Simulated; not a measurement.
**Formation energy and levels of the substitutional impurity Te_H in AlH3 (R-3c)**

Aim: at which Fermi levels does Te_H in AlH3 (R-3c) change its charge? The model is a cell of 64 host atoms with 1 H taken out and 1 Te put in.

Calculated with an electronic-structure code; place-levels on r2SCAN runs: charge-transition levels and formation energies with image-charge correction and potential alignment at the atomic sites.

**1. The starting structure**

The cell holds 64 atoms: 16 Al, 47 H and 1 Te. Cell: a = 9.364 Å, b = 9.364 Å, c = 9.364 Å, α = 56.5°, β = 56.5°, γ = 56.5°. It derives from AlH3 (space group R-3c). Nearest the centre at fractional (0.375, 0.561, 0.689): Te28 at 0.00 Å, Al25 at 1.71 Å, Al58 at 1.71 Å, H31 at 2.41 Å, H23 at 2.41 Å, H29 at 2.41 Å, H13 at 2.41 Å, H32 at 2.42 Å.

Known beforehand: the electronic dielectric constant, (4.62, 4.62, 4.82), and the static one, (11.29, 11.29, 13.67), computed on the host (DFPT, PBEsol, on the r2SCAN cell), and a cell off the functional's own equilibrium shifts the ionic part.

The cell's shortest repeat is 8.9 Å.

**2. What was run first**

A transition level is the Fermi level at which two charge states cost the same, so each charge needs its own total energy, at its own relaxed structure.

Each atom starts 0.05 Å or so off its site in a random direction: a symmetric start keeps its symmetry, and would miss off-centre moves and Jahn–Teller distortions. Forces are taken at the zone centre alone. The cell holds 1 electron more than the neutral one, with a uniform background that keeps it neutral on the whole.

The sampling was tested on the host first: at the k-points planned (1x1x1 Gamma-centred) its energy lies 0.024 eV an atom from the dense-mesh value, so the final energies take a denser sampling.

One of the inputs; charge, spin and start change from state to state.

The input, qm1.relax_smeared/input.yaml:

```yaml
crystal:
  lattice:
    - [4.43282735, 2.5592941, 7.84086127]
    - [-4.43282735, 2.5592941, 7.84086127]
    - [0.0, -5.11858809, 7.8408613]
  atoms:
    - { symbol: Al, position: [0.25, 0.25, 0.25] }
    - { symbol: Al, position: [0.0, 0.0, 0.0] }
    - { symbol: H, position: [0.18866411, 0.375, 0.06133589] }
[... 5 atom lines left out ...]
    - { symbol: Al, position: [0.25, 0.25, 0.75] }
[... 3 atom lines left out ...]
    - { symbol: H, position: [0.43866411, 0.31133589, 0.625] }
    - { symbol: H, position: [0.125, 0.43866411, 0.81133589] }
[... 3 atom lines left out ...]
    - { symbol: Al, position: [0.0, 0.5, 0.0] }
[... 4 atom lines left out ...]
    - { symbol: H, position: [0.31133589, 0.625, 0.43866411] }
[... 1 atom line left out ...]
    - { symbol: Al, position: [0.25, 0.75, 0.75] }
[... 1 atom line left out ...]
    - { symbol: H, position: [0.18866411, 0.875, 0.56133589] }
    - { symbol: Te, position: [0.375, 0.56133589, 0.68866411] }
    - { symbol: H, position: [0.43866411, 0.81133589, 0.625] }
    - { symbol: H, position: [0.125, 0.93866411, 0.81133589] }
    - { symbol: H, position: [0.31133589, 0.625, 0.93866411] }
    - { symbol: H, position: [0.06133589, 0.68866411, 0.875] }
[... 8 atom lines left out ...]
    - { symbol: Al, position: [0.75, 0.25, 0.75] }
[... 1 atom line left out ...]
    - { symbol: H, position: [0.68866411, 0.375, 0.56133589] }
[... 2 atom lines left out ...]
    - { symbol: H, position: [0.625, 0.43866411, 0.81133589] }
[... 1 atom line left out ...]
    - { symbol: H, position: [0.56133589, 0.18866411, 0.875] }
[... 1 atom line left out ...]
    - { symbol: Al, position: [0.5, 0.5, 0.0] }
[... 5 atom lines left out ...]
    - { symbol: H, position: [0.56133589, 0.68866411, 0.375] }
[... 1 atom line left out ...]
    - { symbol: Al, position: [0.5, 0.5, 0.5] }
[... 5 atom lines left out ...]
    - { symbol: H, position: [0.56133589, 0.68866411, 0.875] }
  host:
    repeats: [2, 2, 2]
    atoms:
      - { symbol: Al, position: [0.5, 0.5, 0.5] }
      - { symbol: Al, position: [0.0, 0.0, 0.0] }
      # ... 6 more atoms of the perfect host
total_charge: -1
basis:
  ecutwfc: 500
  xc_grid: 2
hamiltonian:
  xc: r2scan
kpoints:
  mp_grid: { grid: [1, 1, 1] }
scf:
  occupations: { method: fermi_dirac, width: 0.01 }
  max_iter: 80
output:
  forces: true
  charged_corrections:
    epsilon: [4.62, 4.62, 4.82]
    static_epsilon: [11.29, 11.29, 13.67]
    defect_position: [0.375, 0.561336, 0.688664]
relax:
  f_tol: 0.01
  max_steps: 80
  random_displacement: { amplitude: 0.05, seed: 8024 }
checkpoint:
  write: "../qm1.relax_smeared.run"
  compress: false
  write_wavefunctions: true
  write_every: 100000
```

Launch:

```console
$ dft run input.yaml --threads 4 --pin off --max-ram 7536MiB --backend cpu --events-out ev --progress --plain --runs-dir out
```

The relaxed structure is kept and the sampling changed to a 2×2×2 shifted mesh.

The run of this state that the levels use, under r2SCAN:

The input, qm1.point/input.yaml:

```yaml
crystal:
  checkpoint: "../qm1.relax_smeared.run"
  host: checkpoint
total_charge: -1
basis:
  ecutwfc: 500
  xc_grid: 2
hamiltonian:
  xc: r2scan
kpoints:
  mp_grid: { grid: [2, 2, 2], shift: [0.5, 0.5, 0.5] }
scf:
  occupations: { method: fermi_dirac, width: 0.01 }
  max_iter: 80
output:
  forces: true
  eigenvalues: true
  charged_corrections:
    epsilon: [4.62, 4.62, 4.82]
    static_epsilon: [11.29, 11.29, 13.67]
    defect_position: [0.375, 0.561336, 0.688664]
  eigenstates: { localisation: true }
  populations: true
  band_densities: [{ bands: [v1, v1] }, { bands: [c1, c1] }]
  write_density: true
  write_potential: true
  volumetric_format: npy
  elf: true
checkpoint:
  read: "../qm1.relax_smeared.run"
  write: "../qm1.point.run"
  compress: false
  write_wavefunctions: false
  write_every: 100000
```

Relaxations under r2SCAN at the zone centre alone; times on 4 threads of Arm Neoverse V2, shared host:

| charge | moment (μB) | occupations | outcome | steps | largest displacement against the far atoms (Å) | time |
| --- | --- | --- | --- | --- | --- | --- |
| −1 | 0 | fermi-dirac | converged | 15 | 0.68 | 52 s |
| 0 | 1 | fermi-dirac | converged | 10 | 0.73 | 89 s |

Single points under r2SCAN at a 2×2×2 shifted mesh; times on 4 threads of Arm Neoverse V2, shared host:

| charge | moment (μB) | occupations | outcome | time |
| --- | --- | --- | --- | --- |
| −1 | 0 | fermi-dirac | converged | 23 s |
| 0 | 1 | fermi-dirac | converged | 71 s |

Distances (Å) from Te28 to the nearest atoms after relaxation with r2SCAN:

| charge | moment (μB) | 1. | 2. | 3. | 4. | 5. | 6. |
| --- | --- | --- | --- | --- | --- | --- | --- |
| −1 | 0 | Al 2.44 | Al 2.44 | H 2.57 | H 2.57 | H 2.72 | H 2.73 |
| 0 | 1 | Al 2.46 | Al 2.46 | H 2.47 | H 2.47 | H 2.54 | H 2.54 |

**3. place-levels, r2SCAN**

A charged cell interacts with its images and the background, and its potential has another zero than the host's. place-levels removes the first by a point-charge model, screened by the static dielectric constant since the ions have relaxed around the charge, and the second by comparing potentials at atoms far from the defect.

The host is a run of the defect-free crystal in the same cutoffs, grids and k-points, so that basis and sampling errors cancel in part in the differences. The host is run in a cell of 8 atoms on a matching mesh. Its band edges are searched through the zone by a band path, so the gap is smaller than, or equal to, that on the mesh. Chemical potentials are energies per atom of H (H2 molecule) and Te (trigonal tellurium), run with the same functional and cutoff.

The input, levels.point.yaml:

```yaml
host:
  run: host.point.run
states: [qm1.point.run, q0_M1.point.run]
geometry_from:
  qm1.point.run: qm1.relax_smeared.run
  q0_M1.point.run: q0_M1.relax_smeared.run
  host.point.run: host.relax.run
chemical_potentials:
  H:
    energy: -15.945667
    dataset: "<sha256 of the dataset>"
  Te:
    energy: -6994.822915
    dataset: <sha256 of the dataset>
epsilon: [4.62, 4.62, 4.82]
static_epsilon: [11.29, 11.29, 13.67]
vertical:
  - { from: qm1.point.run, to: qm1.point_neutral.run }
```

Launch:

```console
$ dft place-levels levels.point.yaml -- --threads 4 --pin off --max-ram 7536MiB
```

Numbers of over 12 decimals in the logs are rounded to 6 here.

Log:

```text
[... repeated set-up lines and file paths are left out, and long positions are rounded to six places ...]
(0/-1) 2.622 eV above the valence edge, 0.417 eV under the conduction edge
formation energy of charge 0: +4.875 eV with the Fermi level at the valence edge
formation energy of charge -1: +7.497 eV with the Fermi level at the valence edge
vertical -1 to 0: no energy, since no alignment is typed
  the change from vertical[0].from (qm1.point.run) to vertical[0].to (qm1.point_neutral.run): by its potential at epsilon [4.62, 4.62, 4.82] it stands at 0.375 0.467 0.784, with an rms radius of about 1.9 Å (1.5 0.9 0.9 Å across the planes of the cell's [...]
  edges by r2scan, gap 3.039 eV; the host is sampled to repeats of 17.73 Å
  the defect's cells are sampled to repeats of 17.73 Å, like sampling
  charge 0: +0.000 eV for its dipole among its images, +0.000 omitted
  charge -1: -16386.8372 eV with its correction of -0.591 eV, at epsilon [11.29, 11.29, 13.67], aligned at sites: +0.8044 eV, mean over 4 atomic sites at or beyond 4.43 Å from the defect at [0.3750, 0.5613, 0.6887], with +0.000000 for the charge's moments and [...]
  of states[1] (q0_M1.point.run): its alignment with the host at atomic sites is doubtful: the cell is too small to show whether the defect's potential has decayed: take a larger one; [...]
  of states[0] (qm1.point.run): it parts from the run at its places by a charge that spreads by about 1.5 Å along one vector (1.3 Å or more is wide), by its potential at epsilon [4.62, 4.62, 4.82], taken for that of held ions (one typed too small widens it), [...]
  of vertical[0].from (qm1.point.run): its sublattices stand up to 0.0397 Å off the host's, which by the two runs' forces adds about +0.04 eV to its energy against the host's, and moves the band edges: relax the crystal first, and build the cells on it; [...]
  of vertical[0].to (qm1.point_neutral.run): stability_check_not_made
```

The job ended after 0.16 s (4 threads of Arm Neoverse V2, shared host).

Levels between the charges placed, in eV above the valence top:

|  | gap (eV) | (0/−1) |
| --- | --- | --- |
| r2SCAN | 3.04 | 2.62 |

Corrections by state:

| charge | moment (μB) | image terms and alignment (eV) | band filling (eV) | ε used | over the lowest of its charge, as the program ranks them, band filling apart (eV) |
| --- | --- | --- | --- | --- | --- |
| 0 | 1.0 | 0.000 | - | - | 0.000 |
| −1 | 0.0 | -0.591 | - | principal values (11.29, 11.29, 13.67) | 0.000 |

The charged structures listed were also run neutral, and place-levels reads from each pair, by the potential or the spins, how wide the charge is by which they differ; that can be the carrier of either run.

| charge | rms radius (Å) | spread where it is widest against the cell (Å) | wide from (Å) | reading |
| --- | --- | --- | --- | --- |
| −1 | 1.9 | 1.49 | 1.26 | wide |

The neutral runs of these pairs need not share the spin of the lowest neutral state, and very wide values only mean spread over the cell.

From the program's caveats on the states, each cut to its opening words:

- charge 0 (1 μB), −1: its alignment with the host at atomic sites is doubtful: the cell is too small to show whether the defect's potential has decayed: take a larger one
- charge 0 (1 μB), −1: its alignment with the host at atomic sites is doubtful: the bonds of the host's hydrogens, which are not read, differ in the charged cell from the host's by [...]
- charge 0 (1 μB): its sublattices stand up to 0.0580 Å off the host's, which by the two runs' forces adds about +0.07 eV to its energy against the host's, and moves the band [...]
- charge 0 (1 μB): flagged: stability check not made
- charge −1: it parts from the run at its places by a charge that spreads by about 1.5 Å along one vector (1.3 Å or more is wide), by its potential at epsilon [4.62, 4.62, [...]
- charge −1: the host's ions (past the first shell or, of a walk that freed a part, those that it held) aren't shown at rest: they stand up to 0.468 Å off their sites, 2.74 [...]
- charge −1: its sublattices stand up to 0.0397 Å off the host's, which by the two runs' forces adds about +0.04 eV to its energy against the host's, and moves the band [...]

Chemical potentials of the elements' reference phases, run alike. Formation energy by charge state (elemental references; gap 3.04 eV):

| charge | at valence top (eV) | at conduction bottom (eV) | correction included (eV) |
| --- | --- | --- | --- |
| 0 | 4.87 | 4.87 | 0.00 |
| −1 | 7.50 | 4.46 | -0.59 |

Fermi level (eV), lowest formation energy (eV) and a bar from the least value:
```
     0.00       4.87 ##############################
     0.28       4.87 ##############################
     0.55       4.87 ##############################
     0.83       4.87 ##############################
     1.10       4.87 ##############################
     1.38       4.87 ##############################
     1.66       4.87 ##############################
     1.93       4.87 ##############################
     2.21       4.87 ##############################
     2.49       4.87 ##############################
     2.76       4.73 ####################
     3.04       4.46
```

**4. The same at the relaxations' own k-points**

The relaxations' own energies give the levels at their sampling, for comparison.

The input, levels.relax_mesh.yaml:

```yaml
host:
  run: host.relax.run
states: [qm1.relax_smeared.run, q0_M1.relax_smeared.run]
chemical_potentials:
  H:
    energy: -15.945667
    dataset: "<sha256 of the dataset>"
  Te:
    energy: -6994.822915
    dataset: <sha256 of the dataset>
```

Launch:

```console
$ dft place-levels levels.relax_mesh.yaml -- --threads 4 --pin off --max-ram 7536MiB
```

Log:

```text
(0/-1) 2.222 eV above the valence edge, 0.798 eV under the conduction edge
formation energy of charge 0: +3.639 eV with the Fermi level at the valence edge
formation energy of charge -1: +5.862 eV with the Fermi level at the valence edge
  edges by r2scan, gap 3.020 eV; the host is sampled to repeats of 8.87 Å
[... the lines on each state left out ...]
```

It took 0.07 s on 4 threads.

Levels between neighbouring charges, in eV above the valence top:

|  | gap (eV) | (0/−1) |
| --- | --- | --- |
| the zone centre alone | 3.02 | 2.22 |
| a 2×2×2 shifted mesh | 3.04 | 2.62 |

Going from the zone centre alone to a 2×2×2 shifted mesh moves the levels that carry no band-filling term by up to 0.40 eV and formation energies against the elements by up to 1.64 eV.

**5. Outcome**

| Property | Result |
| --- | --- |
| gap of the host | 3.04 eV (r2SCAN) |
| level (0/minus 1) | 2.62 eV above the valence top |
| lowest of the charges placed, just above the valence top (0.02 eV) | 0 |
| lowest of the charges placed, just below the conduction bottom (0.02 eV) | −1 |
| lowest formation energy at mid-gap of the charges run, elemental references | 4.87 eV |

In words: Of the charges placed (−1 and 0), the lowest changes at 2.62 eV (0/−1) above the valence top, in a gap of 3.04 eV. (0/−1) lies nearer to a band edge than the share of the finite-size correction in it (0.59 eV), and that correction holds for a localised charge alone. Charges above 0 and below −1 were not placed, so these runs say nothing of levels that involve them. States placed: 0 at 1 μB; −1 at 0 μB. Other spin states or structures, where not listed, weren't placed. Te is taken at its element; compounds, which aren't counted here, bound the chemical potentials and would shift these formation energies. Going from the zone centre alone to a 2×2×2 shifted mesh moves the levels that carry no band-filling term by up to 0.40 eV and formation energies against the elements by up to 1.64 eV. The program doubts the alignment of potentials for at least one state, a sign that the cell is small. What this leaves open: the images are only 8.9 Å apart; r2SCAN makes the gap too small and tends to spread out bound carriers; spin–orbit coupling, which can matter with heavy atoms, is left out; force components of up to 0.39 eV/Å remain in a run at the final settings.

[Logs are printed without paths, hosts, clocks, repeated set-up lines and the standing remarks that a program may print on its own settings, such as how far it seeks lower states.]

[Hosts, paths, dates, database ids (printed as entryN), source tags and the programs' standing remarks are cut or masked in the printed files.]

[Where a table of states has a column of steps, it counts the stored structures, which are thinned; the runs took as many ionic steps or more.]

[A defect's name tells the site on which it was built; relaxed atoms can leave that site.]

[For some hosts the program warned that the k-mesh of the response run may be too coarse for force constants and the static dielectric constant; such warnings are not shown here.]
